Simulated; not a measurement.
# MgF2 (P4_2/mnm): V_Mg, q = +1

One charge state (+1) of a vacancy in MgF2 (P4_2/mnm), run in a cell of 72 host atoms with 1 Mg taken out.

Main program and level: unnamed code; plane-wave PAW DFT, PBEsol and r2SCAN; relaxation and single points of a defect supercell at fixed charge in a uniform background.

## 1. The structure

The cell holds 71 atoms: 23 Mg and 48 F. Its edges and angles: a = 9.279 Å, b = 9.279 Å, c = 9.191 Å, α = 90.0°, β = 90.0°, γ = 90.0°. It derives from MgF2 (space group P4_2/mnm). Nearest the centre at fractional (0.500, 0.500, 0.667): F15 at 1.99 Å, F70 at 1.99 Å, F48 at 2.00 Å, F28 at 2.00 Å, F54 at 2.00 Å, F34 at 2.00 Å, Mg62 at 3.06 Å, Mg56 at 3.06 Å. The cell carries charge +1.

Known beforehand: the electronic dielectric constant, (2.03, 2.03, 2.06), and the static one, (5.73, 5.73, 4.84), from a response run on this crystal (DFPT, PBEsol) at that run's own cell.

The cell's shortest repeat is 9.2 Å.

The total moment is held at 1 μB.

## 2. Relaxation, PBEsol

Each atom starts 0.05 Å or so off its site in a random direction: a symmetric start keeps its symmetry, and would miss off-centre moves and Jahn–Teller distortions. Forces are taken at one point at (¼, ¼, ¼). The cell holds 1 electron fewer than the neutral one, with a uniform background that keeps it neutral on the whole. The electron count is odd, so at least one spin is unpaired; this run locks the moment at 1 μB.

A first try with fixed occupations did not converge (80 cycles in all, 2.7 min). This run has a Fermi–Dirac width of 0.01 eV.

The input, qp1_M1.relax_smeared/input.yaml:

```yaml
crystal:
  lattice:
    - [9.27873723, 0.0, 0.0]
    - [0.0, 9.27873723, 0.0]
    - [0.0, 0.0, 9.19092355]
  atoms:
    - { symbol: Mg, position: [0.25, 0.25, 0.16666667] }
    - { symbol: Mg, position: [0.0, 0.0, 0.0] }
    - { symbol: F, position: [0.34826869, 0.34826869, 0.0] }
    - { symbol: F, position: [0.40173131, 0.09826869, 0.16666667] }
    - { symbol: F, position: [0.15173131, 0.15173131, 0.0] }
    - { symbol: F, position: [0.09826869, 0.40173131, 0.16666667] }
    - { symbol: Mg, position: [0.25, 0.25, 0.5] }
    - { symbol: Mg, position: [0.0, 0.0, 0.33333333] }
    - { symbol: F, position: [0.34826869, 0.34826869, 0.33333333] }
    - { symbol: F, position: [0.40173131, 0.09826869, 0.5] }
    - { symbol: F, position: [0.15173131, 0.15173131, 0.33333333] }
    - { symbol: F, position: [0.09826869, 0.40173131, 0.5] }
    - { symbol: Mg, position: [0.25, 0.25, 0.83333333] }
    - { symbol: Mg, position: [0.0, 0.0, 0.66666667] }
    - { symbol: F, position: [0.34826869, 0.34826869, 0.66666667] }
    - { symbol: F, position: [0.40173131, 0.09826869, 0.83333333] }
    - { symbol: F, position: [0.15173131, 0.15173131, 0.66666667] }
    - { symbol: F, position: [0.09826869, 0.40173131, 0.83333333] }
    - { symbol: Mg, position: [0.25, 0.75, 0.16666667] }
    - { symbol: Mg, position: [0.0, 0.5, 0.0] }
    - { symbol: F, position: [0.34826869, 0.84826869, 0.0] }
    - { symbol: F, position: [0.40173131, 0.59826869, 0.16666667] }
    - { symbol: F, position: [0.15173131, 0.65173131, 0.0] }
    - { symbol: F, position: [0.09826869, 0.90173131, 0.16666667] }
    - { symbol: Mg, position: [0.25, 0.75, 0.5] }
    - { symbol: Mg, position: [0.0, 0.5, 0.33333333] }
    - { symbol: F, position: [0.34826869, 0.84826869, 0.33333333] }
    - { symbol: F, position: [0.40173131, 0.59826869, 0.5] }
    - { symbol: F, position: [0.15173131, 0.65173131, 0.33333333] }
    - { symbol: F, position: [0.09826869, 0.90173131, 0.5] }
    - { symbol: Mg, position: [0.25, 0.75, 0.83333333] }
    - { symbol: Mg, position: [0.0, 0.5, 0.66666667] }
    - { symbol: F, position: [0.34826869, 0.84826869, 0.66666667] }
    - { symbol: F, position: [0.40173131, 0.59826869, 0.83333333] }
    - { symbol: F, position: [0.15173131, 0.65173131, 0.66666667] }
    - { symbol: F, position: [0.09826869, 0.90173131, 0.83333333] }
    - { symbol: Mg, position: [0.75, 0.25, 0.16666667] }
    - { symbol: Mg, position: [0.5, 0.0, 0.0] }
    - { symbol: F, position: [0.84826869, 0.34826869, 0.0] }
    - { symbol: F, position: [0.90173131, 0.09826869, 0.16666667] }
    - { symbol: F, position: [0.65173131, 0.15173131, 0.0] }
    - { symbol: F, position: [0.59826869, 0.40173131, 0.16666667] }
    - { symbol: Mg, position: [0.75, 0.25, 0.5] }
    - { symbol: Mg, position: [0.5, 0.0, 0.33333333] }
    - { symbol: F, position: [0.84826869, 0.34826869, 0.33333333] }
    - { symbol: F, position: [0.90173131, 0.09826869, 0.5] }
    - { symbol: F, position: [0.65173131, 0.15173131, 0.33333333] }
    - { symbol: F, position: [0.59826869, 0.40173131, 0.5] }
    - { symbol: Mg, position: [0.75, 0.25, 0.83333333] }
    - { symbol: Mg, position: [0.5, 0.0, 0.66666667] }
    - { symbol: F, position: [0.84826869, 0.34826869, 0.66666667] }
    - { symbol: F, position: [0.90173131, 0.09826869, 0.83333333] }
    - { symbol: F, position: [0.65173131, 0.15173131, 0.66666667] }
    - { symbol: F, position: [0.59826869, 0.40173131, 0.83333333] }
    - { symbol: Mg, position: [0.75, 0.75, 0.16666667] }
    - { symbol: Mg, position: [0.5, 0.5, 0.0] }
    - { symbol: F, position: [0.84826869, 0.84826869, 0.0] }
    - { symbol: F, position: [0.90173131, 0.59826869, 0.16666667] }
    - { symbol: F, position: [0.65173131, 0.65173131, 0.0] }
    - { symbol: F, position: [0.59826869, 0.90173131, 0.16666667] }
    - { symbol: Mg, position: [0.75, 0.75, 0.5] }
    - { symbol: Mg, position: [0.5, 0.5, 0.33333333] }
    - { symbol: F, position: [0.84826869, 0.84826869, 0.33333333] }
    - { symbol: F, position: [0.90173131, 0.59826869, 0.5] }
    - { symbol: F, position: [0.65173131, 0.65173131, 0.33333333] }
    - { symbol: F, position: [0.59826869, 0.90173131, 0.5] }
    - { symbol: Mg, position: [0.75, 0.75, 0.83333333] }
    - { symbol: F, position: [0.84826869, 0.84826869, 0.66666667] }
    - { symbol: F, position: [0.90173131, 0.59826869, 0.83333333] }
    - { symbol: F, position: [0.65173131, 0.65173131, 0.66666667] }
    - { symbol: F, position: [0.59826869, 0.90173131, 0.83333333] }
  host:
    repeats: [2, 2, 3]
    atoms:
      - { symbol: Mg, position: [0.5, 0.5, 0.5] }
      - { symbol: Mg, position: [0.0, 0.0, 0.0] }
      - { symbol: F, position: [0.69653738, 0.69653738, 0.0] }
      - { symbol: F, position: [0.80346262, 0.19653738, 0.5] }
      - { symbol: F, position: [0.30346262, 0.30346262, 0.0] }
      - { symbol: F, position: [0.19653738, 0.80346262, 0.5] }
total_charge: 1
basis:
  ecutwfc: 420
  xc_grid: 2
hamiltonian:
  xc: pbesol
  pseudopotentials: { kind: paw, paw: { folder: soft_1 }, xc_functional: pbe }
kpoints:
  mp_grid: { grid: [1, 1, 1], shift: [0.25, 0.25, 0.25] }
magnetization:
  spin_polarized: true
  initial_magnetization: 1
  spin_locking: { lock_magnetization: hard }
scf:
  occupations: { method: fermi_dirac, width: 0.01 }
  max_iter: 80
output:
  forces: true
  charged_corrections:
    epsilon: [2.03, 2.03, 2.06]
    static_epsilon: [5.73, 5.73, 4.84]
    defect_position: [0.5, 0.5, 0.666667]
relax:
  f_tol: 0.02
  max_steps: 80
  random_displacement: { amplitude: 0.05, seed: 6147 }
checkpoint:
  write: "../qp1_M1.relax_smeared.run"
  compress: false
  write_wavefunctions: true
  write_every: 100000
```

Run with:

```console
$ dft run input.yaml --threads 4 --pin off --max-ram 15073MiB --backend cpu --events-out ev --progress --plain --runs-dir out
```

Numbers of over 12 decimals in the logs are rounded to 6 here.

What it wrote:

```text
[... repeated set-up lines and file paths are left out, and long positions are rounded to six places ...]
Engine: dft, aarch64-unknown-linux-gnu
Pseudopotentials: kind: paw
Pseudopotential: Mg, paw, valence charge 10, recommended cutoff 420 eV (normal), soft_1/Mg.paw
Pseudopotential: F, paw, valence charge 7, recommended cutoff 420 eV (normal), soft_1/F.paw
Functional definition: PBEsol
  exchange = pbesol_x
  correlation = pbesol_c
Crystal: 71 atoms, lattice volume = 791.292 Å³
Basis set: ecut = 420 eV, 15483 PW (Γ), exchange–correlation on 128×128×128 points (8 copies of the dense FFT grid, shifted against one another)
Bands: 354, of which v1, the nominal top of the filled ones, is band 283 counted from 1 (282 counted from 0)
Symmetry: 1 space group operations
k-points: 1
Non-local potential: Mg, projectors of the file, l = 0: 3, l = 1: 2, l = 2: 1
Non-local potential: F, projectors of the file, l = 0: 2, l = 1: 2, l = 2: 1
PAW form: soft (Blöchl's): semilocal exchange-correlation on the pseudo side does not see the compensation charge
PAW frozen core: Mg, regenerated for the run's functional, and the local potential with it (the file was generated under x = pbe(κ = 0.804, μ = 0.219515), c = pbe(β = 0.066725))
PAW frozen core: F, regenerated for the run's functional, and the local potential with it (the file was generated under x = pbe(κ = 0.804, μ = 0.219515), c = pbe(β = 0.066725))
PAW one-centre angular grid: Mg, 110 points (default); XC on 64 Gauss nodes
PAW one-centre angular grid: F, 110 points (default); XC on 64 Gauss nodes
Initial density: superposition of atomic densities (chi_scale 0.1, normalization cell, long waves kept (reshape's long-wave potential 0.61 eV rms))
Starting moments: Σ|m| = 1 μB on 71 of 71 sites
Initial wavefunctions: pseudopotential atomic-orbital guess
Functional: x = pbesol(κ = 0.804, μ = 0.123457), c = pbesol(β = 0.046)
SCF iter   1: F=—  HF=-82538.299967 eV  |F-HF|=—  |Δ(HF+E_count)|=         —  Δρ=6.81e-2 (↑6.04e-2 ↓6.81e-2)  dr2=1.05e2  dr2_m=5.48e-1  M=1.000 μB ∫|m|=1.072 μB  β_m=0.30  ethr=3.10e-3  ⟨swp⟩=6.0  Hψ=2734  notcnv=0  defer=44
preconditioner: auto → Resta (q_TF=auto, 2.579 Å⁻¹)  ε∞=3.0  [insulator: Δε(μ)=0.042 eV  Ē_g=18.069 eV  σ=0.010 eV  W_gap=0.79  n_scr=250 (ndim 8)  ℏωp=25.8 eV  f_vac=0.010  D(μ)=19.19/eV (n_scr^D=122)  ε∞_Penn≈3.0]
spin=Collinear: Resta preconditioning applied to the charge; magnetization (m = ρ↑ − ρ↓) channel mixes plain (no charge-response kernel on spin).
SCF iter   2: F=—  HF=-82520.469380 eV  |F-HF|=—  |Δ(HF+E_count)|=    1.78e1  Δρ=5.14e-2 (↑4.15e-2 ↓5.14e-2)  dr2=6.20e1  dr2_m=5.05e-1  M=1.000 μB ∫|m|=1.081 μB  β_m=0.38  ethr=3.10e-3  ⟨swp⟩=2.0  Hψ=1346  notcnv=0  defer=132
SCF iter   3: F=—  HF=-82514.129855 eV  |F-HF|=—  |Δ(HF+E_count)|=    6.34e0  Δρ=4.54e-2 (↑3.80e-2 ↓4.54e-2)  dr2=5.32e1  dr2_m=5.82e-1  M=1.000 μB ∫|m|=1.089 μB  β_m=0.41  ethr=3.10e-3  ⟨swp⟩=2.0  Hψ=1208  notcnv=0  defer=132
SCF iter   4: F=—  HF=-82516.101047 eV  |F-HF|=—  |Δ(HF+E_count)|=    1.97e0  Δρ=5.65e-2 (↑4.12e-2 ↓5.65e-2)  dr2=7.81e1  dr2_m=1.18e0  M=1.000 μB ∫|m|=1.119 μB  β_m=0.34  ethr=3.10e-3  ⟨swp⟩=3.0  Hψ=1502  notcnv=0  defer=132
SCF iter   5: F=—  HF=-82513.404291 eV  |F-HF|=—  |Δ(HF+E_count)|=    2.70e0  Δρ=5.34e-2 (↑3.64e-2 ↓5.34e-2)  dr2=7.20e1  dr2_m=1.24e0  M=1.000 μB ∫|m|=1.140 μB  β_m=0.28  ethr=3.10e-3  ⟨swp⟩=2.0  Hψ=1208  notcnv=0  defer=132
SCF iter   6: F=—  HF=-82510.543405 eV  |F-HF|=—  |Δ(HF+E_count)|=    2.86e0  Δρ=3.50e-2 (↑2.20e-2 ↓3.50e-2)  dr2=2.75e1  dr2_m=8.59e-1  M=1.000 μB ∫|m|=1.135 μB  β_m=0.43  ethr=3.10e-3  ⟨swp⟩=2.0  Hψ=1014  notcnv=0  defer=132
SCF iter   7: F=—  HF=-82507.312548 eV  |F-HF|=—  |Δ(HF+E_count)|=    3.23e0  Δρ=2.06e-2 (↑1.26e-2 ↓2.06e-2)  dr2=7.58e0  dr2_m=3.73e-1  M=1.000 μB ∫|m|=1.127 μB  β_m=0.46  ethr=3.10e-3  ⟨swp⟩=2.5  Hψ=1116  notcnv=0  defer=132
SCF iter   8: F=—  HF=-82508.262833 eV  |F-HF|=—  |Δ(HF+E_count)|=   9.50e-1  Δρ=3.98e-2 (↑2.65e-2 ↓3.98e-2)  dr2=4.04e1  dr2_m=1.00e0  M=1.000 μB ∫|m|=1.164 μB  β_m=0.27  ethr=1.34e-3  ⟨swp⟩=3.0  Hψ=894  notcnv=0  defer=132  recentre
SCF iter   9: F=—  HF=-82507.371731 eV  |F-HF|=—  |Δ(HF+E_count)|=   8.91e-1  Δρ=3.57e-2 (↑2.53e-2 ↓3.57e-2)  dr2=3.36e1  dr2_m=6.33e-1  M=1.000 μB ∫|m|=1.161 μB  β_m=0.28  ethr=1.34e-3  ⟨swp⟩=2.0  Hψ=1017  notcnv=0  defer=132
SCF iter  10: F=—  HF=-82508.785997 eV  |F-HF|=—  |Δ(HF+E_count)|=    1.41e0  Δρ=4.81e-2 (↑2.96e-2 ↓4.81e-2)  dr2=5.48e1  dr2_m=1.45e0  M=1.000 μB ∫|m|=1.148 μB  β_m=0.64  ethr=1.34e-3  ⟨swp⟩=2.5  Hψ=854  notcnv=0  defer=132
SCF iter  11: F=—  HF=-82507.753556 eV  |F-HF|=—  |Δ(HF+E_count)|=    1.03e0  Δρ=3.58e-2 (↑1.99e-2 ↓3.58e-2)  dr2=2.77e1  dr2_m=9.54e-1  M=1.000 μB ∫|m|=1.188 μB  β_m=0.50  ethr=1.34e-3  ⟨swp⟩=3.0  Hψ=970  notcnv=0  defer=132
SCF iter  12: F=—  HF=-82507.938306 eV  |F-HF|=—  |Δ(HF+E_count)|=   1.85e-1  Δρ=2.41e-2 (↑1.32e-2 ↓2.41e-2)  dr2=1.27e1  dr2_m=4.28e-1  M=1.000 μB ∫|m|=1.128 μB  β_m=0.37  ethr=1.34e-3  ⟨swp⟩=2.0  Hψ=1208  notcnv=0  defer=132
SCF iter  13: F=—  HF=-82507.215244 eV  |F-HF|=—  |Δ(HF+E_count)|=   7.23e-1  Δρ=1.76e-2 (↑1.03e-2 ↓1.76e-2)  dr2=7.42e0  dr2_m=2.53e-1  M=1.000 μB ∫|m|=1.102 μB  β_m=0.35  ethr=1.34e-3  ⟨swp⟩=2.5  Hψ=586  notcnv=0  defer=132
SCF iter  14: F=—  HF=-82506.833797 eV  |F-HF|=—  |Δ(HF+E_count)|=   3.81e-1  Δρ=2.66e-2 (↑9.41e-3 ↓2.66e-2)  dr2=1.13e1  dr2_m=8.26e-1  M=1.000 μB ∫|m|=1.564 μB  β_m=0.32  ethr=1.31e-3  ⟨swp⟩=2.0  Hψ=704  notcnv=0  defer=132
SCF iter  15: F=—  HF=-82506.565656 eV  |F-HF|=—  |Δ(HF+E_count)|=   2.68e-1  Δρ=1.49e-2 (↑7.60e-3 ↓1.49e-2)  dr2=4.33e0  dr2_m=3.39e-1  M=1.000 μB ∫|m|=1.224 μB  β_m=0.30  ethr=1.31e-3  ⟨swp⟩=1.0  Hψ=696  notcnv=0  defer=132
SCF iter  16: F=—  HF=-82506.552314 eV  |F-HF|=—  |Δ(HF+E_count)|=   1.33e-2  Δρ=2.31e-2 (↑7.42e-3 ↓2.31e-2)  dr2=6.18e0  dr2_m=6.52e-1  M=1.000 μB ∫|m|=1.748 μB  β_m=0.24  ethr=7.66e-4  ⟨swp⟩=3.0  Hψ=597  notcnv=0  defer=132
SCF iter  17: F=—  HF=-82506.387754 eV  |F-HF|=—  |Δ(HF+E_count)|=   1.65e-1  Δρ=8.59e-3 (↑4.07e-3 ↓8.59e-3)  dr2=6.78e-1  dr2_m=1.56e-1  M=1.000 μB ∫|m|=1.695 μB  β_m=0.20  ethr=7.66e-4  ⟨swp⟩=1.0  Hψ=816  notcnv=0  defer=132
SCF iter  18: F=—  HF=-82506.383842 eV  |F-HF|=—  |Δ(HF+E_count)|=   3.91e-3  Δρ=7.86e-3 (↑3.83e-3 ↓7.86e-3)  dr2=7.14e-1  dr2_m=1.13e-1  M=1.000 μB ∫|m|=1.772 μB  β_m=0.25  ethr=1.20e-4  ⟨swp⟩=2.0  Hψ=593  notcnv=0  defer=132
SCF iter  19: F=—  HF=-82506.438636 eV  |F-HF|=—  |Δ(HF+E_count)|=   5.48e-2  Δρ=1.53e-2 (↑5.06e-3 ↓1.53e-2)  dr2=2.90e0  dr2_m=4.20e-1  M=1.000 μB ∫|m|=1.985 μB  β_m=0.19  ethr=1.20e-4  ⟨swp⟩=3.0  Hψ=754  notcnv=0  defer=132  recentre
[...]
SCF iter  21: F=—  HF=-82507.241837 eV  |F-HF|=—  |Δ(HF+E_count)|=   8.83e-9  Δρ=5.71e-6 (↑1.48e-6 ↓5.71e-6)  dr2=2.39e-7  dr2_m=6.71e-8  M=1.000 μB ∫|m|=2.315 μB  β_m=0.18  ethr=1.77e-11  ⟨swp⟩=3.0  Hψ=1621  notcnv=0
SCF iter  22: F=—  HF=-82507.241837 eV  |F-HF|=—  |Δ(HF+E_count)|=  7.13e-10  Δρ=3.90e-6 (↑1.19e-6 ↓3.90e-6)  dr2=1.11e-7  dr2_m=3.22e-8  M=1.000 μB ∫|m|=2.315 μB  β_m=0.21  ethr=2.39e-11  ⟨swp⟩=1.5  Hψ=578  notcnv=0  defer=132
SCF iter  23: F=—  HF=-82507.241837 eV  |F-HF|=—  |Δ(HF+E_count)|=   4.18e-9  Δρ=3.48e-6 (↑9.47e-7 ↓3.48e-6)  dr2=1.27e-7  dr2_m=2.34e-8  M=1.000 μB ∫|m|=2.315 μB  β_m=0.19  ethr=1.77e-11  ⟨swp⟩=3.0  Hψ=1425  notcnv=0
iter 24 did not close the SCF: its close was put off for a magnetic moment that had not settled (scf_convergence_deferred on its scf_iter line)
SCF iter  24: F=-82507.241837 eV  HF=-82507.241837 eV  |F-HF|=1.01e-8  |Δ(HF+E_count)|=  1.31e-10  Δρ=1.63e-6 (↑6.69e-7 ↓1.63e-6)  dr2=1.63e-8  dr2_m=7.23e-9  M=1.000 μB ∫|m|=2.315 μB  β_m=0.22  ethr=1.77e-11  ⟨swp⟩=1.5  Hψ=1296  notcnv=0
iter 25 did not close the SCF: its close was put off for a magnetic moment that had not settled (scf_convergence_deferred on its scf_iter line)
SCF iter  25: F=-82507.241837 eV  HF=-82507.241837 eV  |F-HF|=3.23e-9  |Δ(HF+E_count)|=   1.62e-9  Δρ=1.05e-6 (↑4.74e-7 ↓1.05e-6)  dr2=6.48e-9  dr2_m=3.10e-9  M=1.000 μB ∫|m|=2.315 μB  β_m=0.34  ethr=2.89e-12  ⟨swp⟩=1.0  Hψ=1443  notcnv=0
iter 26 did not close the SCF: its close was put off for a magnetic moment that had not settled (scf_convergence_deferred on its scf_iter line)
SCF iter  26: F=-82507.241837 eV  HF=-82507.241837 eV  |F-HF|=7.92e-8  |Δ(HF+E_count)|=   2.69e-9  Δρ=2.79e-6 (↑7.74e-7 ↓2.79e-6)  dr2=8.97e-8  dr2_m=1.31e-8  M=1.000 μB ∫|m|=2.315 μB  β_m=0.23  ethr=1.15e-12  ⟨swp⟩=1.0  Hψ=1587  notcnv=0  recentre
iter 27 did not close the SCF: its close was put off for a magnetic moment that had not settled (scf_convergence_deferred on its scf_iter line)
SCF iter  27: F=-82507.241837 eV  HF=-82507.241837 eV  |F-HF|=3.62e-8  |Δ(HF+E_count)|=   1.32e-9  Δρ=1.94e-6 (↑8.69e-7 ↓1.94e-6)  dr2=4.22e-8  dr2_m=8.51e-9  M=1.000 μB ∫|m|=2.315 μB  β_m=0.19  ethr=1.15e-12  ⟨swp⟩=1.0  Hψ=1584  notcnv=0
SCF iter  28: F=-82507.241837 eV  HF=-82507.241837 eV  |F-HF|=3.13e-9  |Δ(HF+E_count)|=  3.20e-10  Δρ=6.02e-7 (↑5.56e-7 ↓6.02e-7)  dr2=4.36e-9  dr2_m=1.17e-9  M=1.000 μB ∫|m|=2.315 μB  ethr=1.15e-12  ⟨swp⟩=1.0  Hψ=1440  notcnv=0
SCF 6 converged in 28 iterations: F = -82507.241837 eV  dr2 = 4.36e-9
relax step   6: F+E_penalty+E_count = -82507.24183686 eV  Δ(F+E_penalty+E_count) = -2.446e-3 eV  max|allowed force component| = 5.138e-3 eV/Å  Δτ_max = 0.0113 Å  (28 SCF iters, accepted)
NSCF: frozen V_eff on 1 k-points
the band table was solved once a step of the walk had ended and its energy, with any forces and stress, was formed, with the checks that follow a solve (2709 applications of the Hamiltonian). They found nothing against the state; [...]
SCF converged after 28 iterations
Stability checked in part: among states of this total moment the steps that led to this state did not find it unstable. No probe was made; neither looks for a lower state of another moment (fixed_total_moment; see scf.lower_state_search)
Magnetization: 1.0000 μB (283.0000 up, 282.0000 down)
Absolute magnetization: 2.3199 μB (∫|ρ↑−ρ↓|, with the PAW one-centre terms)
Spin contamination: 0.6857 ħ² per cell (⟨S²⟩ above its minimum at these occupations)
Per-site moments (μB) at R_I (Å): [(9.47739816416047e-5, 0.820937), (0.000105449, 0.821384), (-0.021968, 0.823046), [... 68 left out ...]
Free energy (F): -82507.241837 eV
Harris-Foulkes:  -82507.241837 eV  (|F-HF|=3.13e-9)
Internal energy: -82507.237369 eV  (E = F + TS)
E sigma→0 (E₀):  -82507.239603 eV
Entropy (-TS):   -0.004468 eV (-0.063 meV/atom)
Fermi energy:    1.729744 (↑ 1.684368, ↓ 1.751715) eV
--- Per-component energies (eV) ---
  E_band       = -9726.119747
  E_kinetic    = 11145.354509
  E_local      = -65931.385976  (includes V_loc(G=0)·N_el)
  E_nonlocal   = 8692.346016
  E_hartree    = 23166.556520
  E_xc         = -4263.814030
  E_vxc        = -5506.468435  (∫ρ·V_xc dr)
  E_paw        = -16177.035904  (= ΣΔE_a)
  E_vpaw       = -4459.108940  (= ΣTr[D̂ρ^β])
  E_aug_tail   = 0.029908  (compensation charges beyond the density's cutoff)
  E_ewald      = -39142.679493
  E_core_change = 3.391081  (= ΣΔE_core)
  E_smearing   = -0.004468  (= −TS)
  E_closure    = 0.000000  (closes the sum)
  E_deformation_potential = 12.525420  (in the stress; not in F)
  Σ components = -82507.241837   (vs F -82507.241837, Δ=0.00e0)
--- Forces (eV/Å), atoms counted from 1 ---
  atom   1  Mg    -0.00028459    -0.00101995     0.00031237
  atom   2  Mg     0.00026542    -0.00151889     0.00055358
  [... 12 atoms left out ...]
  atom  15  F     -0.00090324     0.00147344    -0.00028426
  [... 12 atoms left out ...]
  atom  28  F     -0.00098358    -0.00109680    -0.00081302
  [... 4 atoms left out ...]
  atom  33  F      0.00114503     0.00252353     0.00044557
  atom  34  F     -0.00162638     0.00343324    -0.00043767
  atom  35  F      0.00001411    -0.00047484     0.00016403
  [... 12 atoms left out ...]
  atom  48  F     -0.00044806    -0.00047597    -0.00076128
  [... 5 atoms left out ...]
  atom  54  F     -0.00098203    -0.00186001     0.00153329
  [... 1 atom left out ...]
  atom  56  Mg     0.00118590     0.00300845    -0.00148900
  [... 5 atoms left out ...]
  atom  62  Mg    -0.00047527     0.00011570    -0.00044406
  [... 7 atoms left out ...]
  atom  70  F      0.00028808    -0.00158195     0.00017824
  [... 1 atom left out ...]
  max |Σ_I F_I| component: 3.27e-6 eV/Å
--- Charged-cell corrections in eV (Makov–Payne, q = +1.000 e, ε = [5.730, 5.730, 4.840]) ---
  F (periodic)     = -82507.241837  (uncorrected; the corrections below are reported, never added to it)
  E_corr1          = +0.406973  (monopole, q²α_M/2ε̄L, of the cell on which ε is isotropic)
  F Makov-Payne    = -82506.834864  (F + E_corr1; no measured alignment; for a localised charge, not one spread in a band: unchecked)
  no potential alignment in this run, which stands beside a crystal: run the host's input off dft write-host-input, and read the two finished runs by dft place-levels (neither reads a slab, a wire or a sheet, whose cell leaves a vacuum)
--- Band table (eV) ---
  k-point 0 ↑: bands = ["-68.5905", "-68.5879", "-68.5863", "-68.5820", [... 346 left out ...] "17.5097", "17.5773", "17.6349", "17.7001"]
  k-point 0 ↓: bands = ["-68.5905", "-68.5879", "-68.5861", "-68.5820", [... 346 left out ...] "17.5138", "17.5812", "17.6437", "17.7019"]
--- Relaxed structure (6 steps of the walk, 5 accepted, 0 SCFs on fresh bases) ---
  F+E_penalty+E_count = -82507.24183686 eV   max|allowed force component| = 5.138e-3 eV/Å
  atoms:
    - { symbol: Mg, position: [0.248618, 0.249094, 0.166724] }
    - { symbol: Mg, position: [0.000147, -0.000620, 0.000811] }
    [... 12 atoms left out ...]
    - { symbol: F, position: [0.347387, 0.346021, 0.665113] }
    [... 12 atoms left out ...]
    - { symbol: F, position: [0.396161, 0.605818, 0.484648] }
    [... 4 atoms left out ...]
    - { symbol: F, position: [0.345359, 0.851672, 0.667340] }
    - { symbol: F, position: [0.393245, 0.604097, 0.848521] }
    - { symbol: F, position: [0.147666, 0.654426, 0.667235] }
    [... 12 atoms left out ...]
    - { symbol: F, position: [0.605823, 0.394075, 0.481156] }
    [... 5 atoms left out ...]
    - { symbol: F, position: [0.603038, 0.389195, 0.852931] }
    [... 1 atom left out ...]
    - { symbol: Mg, position: [0.499200, 0.500519, -0.002002] }
    [... 5 atoms left out ...]
    - { symbol: Mg, position: [0.498988, 0.499622, 0.335254] }
    [... 7 atoms left out ...]
    - { symbol: F, position: [0.653450, 0.650199, 0.668114] }
    [... 1 atom left out ...]
```

The job ended after 9.4 min (4 threads of Arm Neoverse V1, shared host; peak memory 3.1 GiB; 37 min of CPU time).

(Continued in part 2 of 2.)

[Logs are printed without paths, hosts, clocks, repeated set-up lines and the standing remarks that a program may print on its own settings, such as how far it seeks lower states.]

[Hosts, paths, dates, database ids (printed as entryN), source tags and the programs' standing remarks are cut or masked in the printed files.]

[A defect's name tells the site on which it was built; relaxed atoms can leave that site.]

[For some hosts the program warned that the k-mesh of the response run may be too coarse for force constants and the static dielectric constant; such warnings are not shown here.]
